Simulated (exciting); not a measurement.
Consider SrHfO3, space group I4/mcm.

```
Hf Sr O
1.0
    -2.86399    2.86399    4.13294
     2.86399   -2.86399    4.13294
     2.86399    2.86399   -4.13294
Hf Sr O
2 2 6
Direct
  0.00000 0.00000 0.00000
  0.50000 0.50000 0.00000
  0.75000 0.25000 0.50000
  0.25000 0.75000 0.50000
  0.25000 0.25000 0.00000
  0.75000 0.75000 0.00000
  0.30159 0.80159 0.10317
  0.80159 0.69841 0.50000
  0.19841 0.30159 0.50000
  0.69841 0.19841 0.89683
```

Absorber: atom 1, with 6 O at 2.07 Å (octahedral, site symmetry 4/m). Method: exciting, all-electron LAPW+lo, LDA, exchange and screened direct term (singlet BSE), 2×2×3 shifted k points, 65 conduction bands, |G+q| up to 3 bohr⁻¹ (2 in the exchange term), full RPA screening with nempty = 101, Lorentzian half width 2.4 eV.

Question: Predict the Hf L₃ near-edge structure at this level.

Bound core exciton? Yes on this mesh: the first bright state (over 5 % of the brightest) lies at -2.00 eV from the Kohn–Sham onset and at -2.22 eV from the lowest bare transition of its own mesh. Maxima (height): -1.6 eV (1.00) and 1.6 eV (0.96).

Energy from the Kohn–Sham onset, core level to the lowest empty state found on the meshes used; Im ε in relative units:

```csv
E (eV),Im ε
-11.5,0.07
-11.0,0.08
-10.5,0.09
-10.0,0.10
-9.5,0.11
-9.0,0.12
-8.5,0.13
-8.0,0.15
-7.5,0.17
-7.0,0.20
-6.5,0.23
-6.0,0.27
-5.5,0.32
-5.0,0.38
-4.5,0.46
-4.0,0.55
-3.5,0.67
-3.0,0.79
-2.5,0.90
-2.0,0.98
-1.5,1.00
-1.0,0.98
-0.5,0.95
0.0,0.93
0.5,0.93
1.0,0.95
1.5,0.96
2.0,0.95
2.5,0.91
3.0,0.85
3.5,0.77
4.0,0.68
4.5,0.60
5.0,0.53
5.5,0.47
6.0,0.42
6.5,0.39
7.0,0.35
7.5,0.33
8.0,0.31
8.5,0.29
9.0,0.27
9.5,0.26
10.0,0.24
10.5,0.23
11.0,0.23
11.5,0.22
12.0,0.22
12.5,0.22
13.0,0.22
13.5,0.22
14.0,0.22
14.5,0.22
15.0,0.21
15.5,0.21
16.0,0.21
16.5,0.21
17.0,0.20
17.5,0.20
18.0,0.20
18.5,0.19
19.0,0.19
19.5,0.18
20.0,0.18
20.5,0.17
21.0,0.16
21.5,0.15
22.0,0.14
22.5,0.13
```

A mesh of 12 points doesn't converge binding energies, and fine structure above the first lines is partly noise of the mesh. Exchange and the short-range direct term aren't converged in the kernel cutoff. The zero comes from the unshifted 3×3×4 ground-state mesh; it is exact only where the band minimum lies on that mesh. The conduction states carry no spin here, so the exchange coupling to the spinor core hole is only partly held. This core level is treated alone, with no coupling to its spin–orbit partner. The Kohn–Sham onset, 9444 eV, is no photon energy (tabulated edge of the element: 9561 eV): the scale needs a rigid shift. No quasiparticle correction widens the gap or stretches the bands. Vibrations and energy-dependent lifetimes are left out. The structure is a Materials Project entry, computed there, and may be a hypothetical form.

Wall times in the study that this comes from, which may hold more runs than are used here (exciting, LDA, LAPW, SrHfO3, 10 atoms), on shared hosts:

| run | k-mesh | empty bands | hardware | runs | wall time |
| --- | --- | --- | --- | --- | --- |
| SCF | 3×3×4 | – | 2 MPI ranks of Intel Xeon at 2.50GHz (Skylake/Cascade Lake) | 2 | 11 to 15 min each |
| core-level BSE | 2×2×3 | 65 | 2 MPI ranks of Intel Xeon at 2.50GHz (Skylake/Cascade Lake) | 1 | 64 min |
| independent-particle core spectrum, from stored matrix elements | 2×2×3 | 65 | 2 threads of Intel Xeon at 2.50GHz (Skylake/Cascade Lake) | 1 | 6 s |
| core-level BSE without the direct term, from stored matrix elements | 2×2×3 | 65 | 2 threads of Intel Xeon at 2.50GHz (Skylake/Cascade Lake) | 1 | 69 s |
| SCF (altered settings) | 3×3×4 | – | 2 MPI ranks of Intel Xeon at 2.50GHz (Skylake/Cascade Lake) | 1 | 15 min |
| core-level BSE (altered settings) | 1×1×2 | 65 | 2 MPI ranks of Intel Xeon at 2.50GHz (Skylake/Cascade Lake) | 1 | 9.7 min |

Each time is that of one step. Some steps read the files of earlier runs, which need not all be listed here.

[Banner, clock and machine lines of the logs are left out without a mark of their own.]

[Logs are printed without paths, hosts, clocks, repeated set-up lines and the standing remarks that a program may print on its own settings, such as how far it seeks lower states.]

[Hosts, paths, dates, database ids (printed as entryN), source tags and the programs' standing remarks are cut or masked in the printed files.]
